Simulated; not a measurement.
# Lattice dynamics of KCaF3 (Pm-3m), part 3 of 3

Aim: the vibrations of KCaF3 (Pm-3m), their spectra, and whether the structure is stable.

DFT PBEsol, scalar-relativistic, plane waves, PAW; PAW set soft_1.

So far. Step 3 (Relaxing to small forces for the phonons): The forces vanish by symmetry and the pressure is -0.002 GPa, within the tolerances set. The cell now holds 17.12 Å³/atom. Step 4 (Modes at Γ): Before it was imposed, the acoustic sum rule was missed by 8.7e-4 eV/Å² and the charge sum rule by 2.8e-5 e. Small misses are needed for a sound result but don't prove that mesh and cutoff are converged. The relaxed cell has a = 4.407 Å (conventional setting).

**5. The dispersion (continued)**

The phonon density of states has structure finer than the step of the table below, so its rows give means over 20 cm⁻¹, whole bins alone (the curve runs from -97.5 to 512 cm⁻¹). Peaks (cm⁻¹: height): -47.5: 0.0767, -27.5: 0.0533, 42.5: 0.0532, 57.5: 0.0559, 177.5: 0.0481, 417.5: 0.104, 487.5: 0.0498.

Tetrahedra on a 16×16×16 mesh, mean over bins of 5 cm-1. Interpolated from a 4×4×4 q mesh. Phonon density of states against wavenumber; means over each step:

```tsv
wavenumber (cm⁻¹)	phonon density of states (1/cm⁻¹/cell)
-80	0.0226
-60	0.0375
-40	0.0567
-20	0.0291
0	0.0127
20	0.0208
40	0.0410
60	0.0398
80	0.0312
100	0.0285
120	0.0316
140	0.0321
160	0.0419
180	0.0447
200	0.0257
220	0.0125
240	0.0131
260	0.0136
280	0.0150
300	0.0205
320	0.0181
340	0.00455
360	3.4e-5
380	0.00790
400	0.0391
420	0.0530
440	4.1e-5
460	0.00332
480	0.0294
500	0.0169
```

The partial phonon density of states has structure finer than the step of the table below, so its rows give means over 25 cm⁻¹, whole bins alone (the curve runs from -106 to 534 cm⁻¹). Peaks (cm⁻¹: height): Ca 183.9: 0.0121, 232.3: 0.0107, 264.5: 0.0129, 312.9: 0.0194, 417.6: 0.0195, 490.1: 0.00534; F -49.7: 0.0302, 51.0: 0.0286, 183.9: 0.0307, 417.6: 0.0577, 486.1: 0.0327; K -45.7: 0.0380, 22.8: 0.0160.

Phonopy on the run's constants, 13x13x13 mesh, Gaussian sigma 4.6 cm-1. Interpolated from a 4×4×4 q mesh. The partial phonon density of states by wavenumber; means over each step; values in 1/cm⁻¹/cell:

```tsv
wavenumber (cm⁻¹)	Ca	F	K
-75	3.8e-5	0.0216	0.00193
-50	1.5e-4	0.0262	0.0263
-25	1.6e-4	0.0117	0.0263
0	1.0e-4	0.00216	0.00458
25	0.00168	0.0160	0.0138
50	0.00275	0.0262	0.0126
75	0.00204	0.0214	0.00974
100	0.00255	0.0173	0.00906
125	0.00496	0.0209	0.00590
150	0.00879	0.0252	0.00272
175	0.0117	0.0300	0.00282
200	0.00788	0.0165	0.00164
225	0.00804	0.00491	6.3e-4
250	0.00747	0.00445	3.7e-4
275	0.00975	0.00407	4.3e-4
300	0.0159	0.00338	5.0e-4
325	0.0122	0.00204	3.4e-4
350	0.00161	3.1e-4	1.5e-5
375	2.9e-4	0.00444	4.2e-7
400	0.00688	0.0329	9.6e-6
425	0.00895	0.0265	1.2e-6
450	9.5e-5	0.00104	9.8e-6
475	0.00247	0.0181	1.1e-4
500	0.00337	0.0144	1.2e-4
```

Symmetry leaves 10 wavevectors to solve. The lowest mode among them, the acoustic zeros apart, lies at q = (-0.5, -0.5, -0.5) and is imaginary, 97.0i cm⁻¹, so the energy falls along it.

**6. Isotope substitution, element Ca, natural mass 40.078 amu**

An isotope changes the mass and not the force constants, so no new electronic calculation is needed; the shifts show which modes move this element.

The same force constants with the mass of Ca changed from 40.078 to 47.953 u (phonopy, no LO-TO term). Both lists are sorted by frequency; levels can cross, so a row need not hold one and the same mode. Modes under 3 cm⁻¹ are left out. Isotope shifts, by row, the first 40 of 57 rows:

```tsv
q	rank	natural mass (cm⁻¹)	changed mass (cm⁻¹)
0 0 0	1	-49.39	-49.33
0 0 0	2	-49.39	-49.33
0 0 0	3	-49.39	-49.33
0 0 0	7	55.48	55.48
0 0 0	8	55.48	55.48
0 0 0	9	55.48	55.48
0 0 0	10	181.3	174.5
0 0 0	11	181.3	174.5
0 0 0	12	181.3	174.5
0 0 0	13	421.5	412.4
0 0 0	14	421.5	412.4
0 0 0	15	421.5	412.4
0 0 0.25	1	-42.83	-42.79
0 0 0.25	2	-42.83	-42.79
0 0 0.25	3	29.55	28.93
0 0 0.25	4	29.55	28.93
0 0 0.25	5	67.63	67.63
0 0 0.25	6	78.45	78.03
0 0 0.25	7	78.45	78.03
0 0 0.25	8	89.96	89.53
0 0 0.25	9	135.6	132.6
0 0 0.25	10	171.4	164.7
0 0 0.25	11	171.4	164.7
0 0 0.25	12	269.5	258.7
0 0 0.25	13	421.2	412.1
0 0 0.25	14	421.2	412.1
0 0 0.25	15	490.2	479.7
0 0 -0.5	1	-32.84	-32.84
0 0 -0.5	2	-32.84	-32.84
0 0 -0.5	3	27.24	26.75
0 0 -0.5	4	27.24	26.75
0 0 -0.5	5	77.66	77.66
0 0 -0.5	6	109.9	109.9
0 0 -0.5	7	109.9	109.9
0 0 -0.5	8	110.6	110.6
0 0 -0.5	9	147.7	145.5
0 0 -0.5	10	154.5	147
0 0 -0.5	11	154.5	147
0 0 -0.5	12	348.5	323.4
0 0 -0.5	13	421	411.8
```

A mode of this element alone would shift by -8.58 %. The highest zone-centre frequency without the field goes from 421.5 to 412.4 cm⁻¹ (-2.2 %).

**7. Isotope substitution, element K, natural mass 39.0983 amu**

The same for K, from 39.10 to 40.96 u.

The same force constants with the mass of K changed from 39.098 to 40.962 u (phonopy, no LO-TO term). Both lists are sorted by frequency; levels can cross, so a row need not hold one and the same mode. Modes under 3 cm⁻¹ are left out. Isotope shifts, by row, the first 40 of 57 rows:

```tsv
q	rank	natural mass (cm⁻¹)	changed mass (cm⁻¹)
0 0 0	1	-49.39	-48.69
0 0 0	2	-49.39	-48.69
0 0 0	3	-49.39	-48.69
0 0 0	7	55.48	55.48
0 0 0	8	55.48	55.48
0 0 0	9	55.48	55.48
0 0 0	10	181.3	180.9
0 0 0	11	181.3	180.9
0 0 0	12	181.3	180.9
0 0 0	13	421.5	421.5
0 0 0	14	421.5	421.5
0 0 0	15	421.5	421.5
0 0 0.25	1	-42.83	-42.16
0 0 0.25	2	-42.83	-42.16
0 0 0.25	3	29.55	29.43
0 0 0.25	4	29.55	29.43
0 0 0.25	5	67.63	67.63
0 0 0.25	6	78.45	78.3
0 0 0.25	7	78.45	78.3
0 0 0.25	8	89.96	88.36
0 0 0.25	9	135.6	134.9
0 0 0.25	10	171.4	171.1
0 0 0.25	11	171.4	171.1
0 0 0.25	12	269.5	269.5
0 0 0.25	13	421.2	421.2
0 0 0.25	14	421.2	421.2
0 0 0.25	15	490.2	490.1
0 0 -0.5	1	-32.84	-32.22
0 0 -0.5	2	-32.84	-32.22
0 0 -0.5	3	27.24	27.24
0 0 -0.5	4	27.24	27.24
0 0 -0.5	5	77.66	77.66
0 0 -0.5	6	109.9	108
0 0 -0.5	7	109.9	109.5
0 0 -0.5	8	110.6	109.5
0 0 -0.5	9	147.7	147.7
0 0 -0.5	10	154.5	154.5
0 0 -0.5	11	154.5	154.5
0 0 -0.5	12	348.5	348.5
0 0 -0.5	13	421	421
```

A mode of this element alone would shift by -2.30 %. The highest zone-centre frequency without the field goes from 421.5 to 421.5 cm⁻¹ (+0.0 %).

**8. Results**

```
space group after relaxation (within 0.01 Å)            : Pm-3m
volume per atom                                         : 17.1 Å³
gap on the k-mesh                                       : 6.26 eV
highest optical mode at the zone centre (no LO-TO term) : 421 cm⁻¹
top of the zone-centre spectrum with the field          : 511 cm⁻¹
lowest optical zone-centre mode                         : -49.4 cm⁻¹
mean high-frequency dielectric constant                 : 2.08
largest Born charge (third of the trace)                : 2.33 e
lowest mode on the q mesh (acoustic modes at Γ apart)   : -97.0 cm⁻¹
highest frequency on the path or at a solved wavevector : 511 cm⁻¹
imaginary modes on the 4×4×4 q mesh                     : yes
```

What this shows: Modes are clearly imaginary (beyond 10i cm⁻¹) at 10 of the 10 irreducible wavevectors, most at q = (-0.5, -0.5, -0.5) (97.0i cm⁻¹), so this structure is not a minimum of the energy. Without the field, the optical modes at Γ span -49 to 421 cm⁻¹ (negative means imaginary). The highest mode in this list at Γ, 421.5 cm⁻¹, is mostly motion of F (74 % of the kinetic energy). With the macroscopic field of the longitudinal modes the top of the zone-centre spectrum lies at 511 cm⁻¹, against 421 cm⁻¹ without it. Among the real modes, the strongest infrared line is at 422 cm⁻¹. The PAW files were made for PBE and serve the other functionals too. These are harmonic frequencies at zero temperature: anharmonic shifts, linewidths and thermal expansion are left out.

Cost of the run (DFPT phonons, PBEsol, KCaF3, 5 atoms, k-mesh 8×8×8, cutoff 420 eV, q-mesh 4×4×4): 12 min of wall time on 4 threads of Arm Neoverse V1, shared host.

[Logs are printed without paths, hosts, clocks, repeated set-up lines and the standing remarks that a program may print on its own settings, such as how far it seeks lower states.]

[Hosts, paths, dates, database ids (printed as entryN), source tags and the programs' standing remarks are cut or masked in the printed files.]
